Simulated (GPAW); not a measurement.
# Bulk plasmon energy of rock-salt PbSe and its shift with momentum transfer

**To:** electron microscopy and infrared-materials group

## What is wanted

The bulk plasmon is usually the strongest feature in the low-loss electron spectrum of a PbSe film. Its position helps to identify the material, and its shift with momentum transfer q matters when the collection angle is wide. The memo estimates both from the valence-electron density and the static electronic dielectric constant, then tests them against a fuller calculation.

## Model

**Electrons at q = 0.** An electron bound with resonance frequency ω₀ obeys, in a field F of frequency ω and with negligible damping,

m₀(ω₀² − ω²)x = −eF

The polarisation −nex then gives, with E = ħω and E_P = ħω₀,

ε(E) = 1 + (ħω_p)²/(E_P² − E²)

(ħω_p)² = 4πn (e²/4πε₀)(ħ²/m₀)

For E_P = 0 this is the free-electron result, 1 − ω_p²/ω². The loss function is

−Im(1/ε) = ε₂/(ε₁² + ε₂²)

With weak absorption it peaks where ε₁ = 0, so

E_pl(0)² = (ħω_p)² + E_P²

Replacing all interband transitions by one resonance is the main approximation. The static limit, ε∞ = 1 + (ħω_p/E_P)², fixes that resonance:

E_P = ħω_p/√(ε∞ − 1)

This Penn gap is an average over the valence transitions and is much larger than the narrow direct gap of PbSe.

**Dispersion.** For free electrons in the random-phase approximation (RPA), exciting k to k + q costs

Δ = ħ²k·q/m₀ + b, with b = ħ²q²/2m₀

Summing over the filled Fermi sphere gives

ε(q,E) = 1 − (4πn/q²)(e²/4πε₀) ⟨2Δ/(E² − Δ²)⟩

For small q the average expands as (2/E²)⟨Δ + Δ³/E² + Δ⁵/E⁴ + …⟩. The integrals over the sphere are

⟨k_z²⟩ = (1/3)∫k⁴dk/∫k²dk = k_F²/5

⟨k_z⁴⟩ = (1/5)∫k⁶dk/∫k²dk = 3k_F⁴/35

Odd powers of k_z vanish. With x = ħv_Fq, and terms kept to fourth order in q,

ε = 1 − [(ħω_p)²/E²] [1 + (3x²/5 + b²)/E² + 3x⁴/(7E⁴)]

Setting ε = 0 and solving by iteration gives

E² = (ħω_p)² + 3x²/5 + b² + (12/175)x⁴/(ħω_p)²

The working keeps only the q² term. Since (ħv_F)² = 2E_Fħ²/m₀, the square root expands to

E ≈ ħω_p + αħ²q²/m₀, with α = 3E_F/(5ħω_p)

For PbSe this shift is added to E_pl(0), which assumes that the gap leaves the dispersion unchanged.

**Decay into pairs.** The fastest electron-hole pairs reach the plasmon energy near ħv_Fq = ħω_p. This neglects both the recoil term b and the plasmon's own rise, and gives q_c ≈ ω_p/v_F.

## Data

The ten valence electrons are the s and p electrons of Pb and Se. Starting structures of one or more of the runs came from the Crystallography Open Database.

| quantity | symbol | value | unit | origin |
| --- | --- | --- | --- | --- |
| volume of the cell | V | 57.34 | Å³ | from the cell |
| valence electrons in the cell: 1 Pb × 4 + 1 Se × 6 (filled d shells not counted) | N | 10 | – | counted from the periodic table |
| origin of the cell | cell | measured (diffraction) | – | structure |
| k-point mesh of the calculation | k | 10×10×10 | – | setting of the run |
| cutoff for local fields | E_LF | 60 | eV | setting of the run |
| broadening | η | 0.1 | eV | setting of the run |
| smallest momentum transfer computed | q_1 | 0.1778 | 1/Å | set by the mesh and the cell |
| static electronic dielectric constant along q, RPA with local fields | ε_∞ | 28.82 | – | computed [1] |
| larger momentum transfer, same direction | q_2 | 0.8889 | 1/Å | set by the mesh and the cell |
| highest computed band above the Fermi level | E_top | 29.4 | eV | computed [2] |
| width of the computed loss peak at six tenths of its height | w | 2.4 | eV | computed [2] |

[1] Computed: GPAW 26.7.0, DFT, PBE, plane-wave PAW (GPAW data sets), scalar-relativistic, linear-response TDDFT, optical limit.

[2] Computed: GPAW 26.7.0, DFT, PBE, plane-wave PAW (GPAW data sets), scalar-relativistic, linear-response TDDFT, finite momentum transfer.

Constants: ħ^2/2m_0 = 3.81 eV Å²; e^2/4πε_0 = 14.4 eV Å; a_B = 0.52918 Å.

## Working

Valence-electron density:

n = N/V = 10/57.34 = 0.1744 Å⁻³

Free-electron plasma energy, using ħ²/m₀ = 2 × ħ²/2m₀:

ħω_p = √(8π × 0.1744 × 14.4 × 3.81) = √(4.383 × 14.4 × 3.81) = 15.51 eV

The units under the root are Å⁻³ × eV Å × eV Å² = eV².

Density parameter, which falls in the range of simple metals:

r_s = [3/(4π × 0.1744)]^(1/3)/0.52918 = 1.369^(1/3)/0.52918 = 2.10

Fermi wavenumber, from n = k_F³/3π²:

k_F = (3π² × 0.1744)^(1/3) = 1.728 Å⁻¹

Fermi energy:

E_F = 3.81 × 1.728² = 11.38 eV

Penn gap:

E_P = 15.51/√(28.82 − 1) = 2.941 eV

Plasmon energy at q = 0:

E_pl(0) = √(15.51² + 2.941²) = 15.79 eV

The gap adds only 0.28 eV. An error of 30 % in ε∞ would move the result by about 0.1 eV, so the doubt in the computed dielectric constant of this narrow-gap material hardly matters here.

Dispersion coefficient:

α = 3 × 11.38/(5 × 15.51) = 0.440

Critical wavenumber:

q_c = 15.51/(2 × 3.81 × 1.728) = 1.18 Å⁻¹

Both momentum transfers used below are smaller than this.

Plasmon energy at q₁:

E_pl(q₁) = 15.79 + 0.440 × 2 × 3.81 × 0.1778² = 15.79 + 3.353 × 0.1778² = 15.90 eV

Rise from q₁ to q₂:

ΔE = 3.353 × (0.8889² − 0.1778²) = 3.353 × 0.7585 = 2.54 eV

The reference is the maximum of the Gaussian-smoothed loss function, computed in the RPA with local fields on PBE bands. It is not a measurement.

| quantity | estimate | reference | unit | estimate less reference |
| --- | --- | --- | --- | --- |
| plasmon energy at the smallest q, against the maximum of the smoothed loss function (RPA with local fields) | 15.90 | 15.0 (a) | eV | +0.90 (+6.0 %) |
| free-electron value alone | 15.51 | 15.0 (a) | eV | +0.51 (+3.4 %) |
| rise from q₁ to q₂, against the shift of the smoothed loss maximum | 2.54 | 7.3 (a) | eV | −4.76 |

(a) Full calculation, as in [2].

## Answer and its doubt

At small q, look for the plasmon at about 15 to 16 eV. The model predicts an upward shift proportional to q², but its rise to q₂ is only about a third of the computed one. It should not be used to correct spectra at that momentum transfer. Between q₁ and q₂ the q² law is untested here: the full calculation also gave a spectrum at one intermediate momentum transfer, but this memo leaves it out.

**Position.** The estimate is 0.90 eV too high. That is more than a third of the computed peak's width, so uncertainty in locating the maximum may account for part of it. The Pb 5d shell, left out of the electron count, can account for the rest. Its absorption starts above the plasmon, so at the plasmon energy it acts as a polarisable background ε_d:

E² = E_P² + (ħω_p)²/ε_d

A background only 0.1 above unity lowers the plasmon by roughly 0.7 eV. The full calculation treats the 5d electrons as active, so their polarisation is included in the reference. The bare free-electron value lies closer to the reference because it omits the upward shift from the gap and the small rise to q₁; neither estimate includes the downward pull of the d shell. Adding the missing higher bands would lower the reference slightly and widen the miss.

**Shift.** The computed maximum moves from 15.0 eV to about 22 eV. The neglected fourth-order terms do not explain this: at q₂ they add about 14 eV² to E², or some 0.4 eV to the energy. About half of even that is cancelled when the square root is taken in full, because its first-order expansion overstates the rise from the q² term. Nor does the exchange-correlation kernel, which is absent from both calculations. Since the kernel lowers the dispersion in real solids, a measured rise may well be smaller than the computed one.

The likeliest explanation, though a conjecture, is that the two maxima are not the same undisturbed mode. The 5d threshold lies above the first maximum and may lie below the second. Once a loss peak lies above the main part of the d absorption, and not merely above its threshold, the d electrons push it up instead of pulling it down. A d-related feature may also overtake a weakened valence plasmon. In addition, q₂ is five of the ten mesh steps along a primitive reciprocal vector, which puts it at the zone-boundary point L. There, local fields couple waves of wavevector q and −q and can split the plasmon. The full calculation also gave the loss function without local fields, but that curve is left out of this memo, so the size of the effect is not estimated.

## What would do better

- The first step needs no new run: the intermediate spectrum left out here would test the q² law away from L, and the loss functions with and without local fields could be compared at q₂. Filling in the remaining mesh steps up to q₂ would then help to show whether one peak moves steadily or a second one takes over.
- A run with Pb 5d frozen in the core would test the explanation of both misses.
- Momentum-resolved energy-loss measurements along [111] would settle the shift in the real material.

## What the result says about PbSe

At long wavelength, the s and p electrons of this semiconductor oscillate almost as a free-electron gas, because their average gap is small beside the plasma energy. The miss in position has the sign expected from the polarisable Pb 5d shell, though its share was not isolated. The much larger miss in the shift shows that at q₂, on the zone boundary, the computed loss maximum cannot be read as the plasmon of a uniform electron gas. At what momentum transfer between q₁ and q₂ that picture fails remains open.

Wall times in the study that this comes from, which may hold more runs than are used here (GPAW, PBE, PbSe, 2 atoms, cutoff 500 eV), all on 1 thread of Arm Neoverse V1, shared host:

| run | k-mesh | local-field cutoff | wall time |
| --- | --- | --- | --- |
| SCF | 6×6×6 | – | 7.4 s |
| states at fixed density | 10×10×10 | – | 1.8 min |
| dielectric function | 10×10×10 | 60 eV | 13 s |
| loss spectrum | 10×10×10 | 60 eV | 52 s |

Each time is that of one step. Some steps read the files of earlier runs, which need not all be listed here.
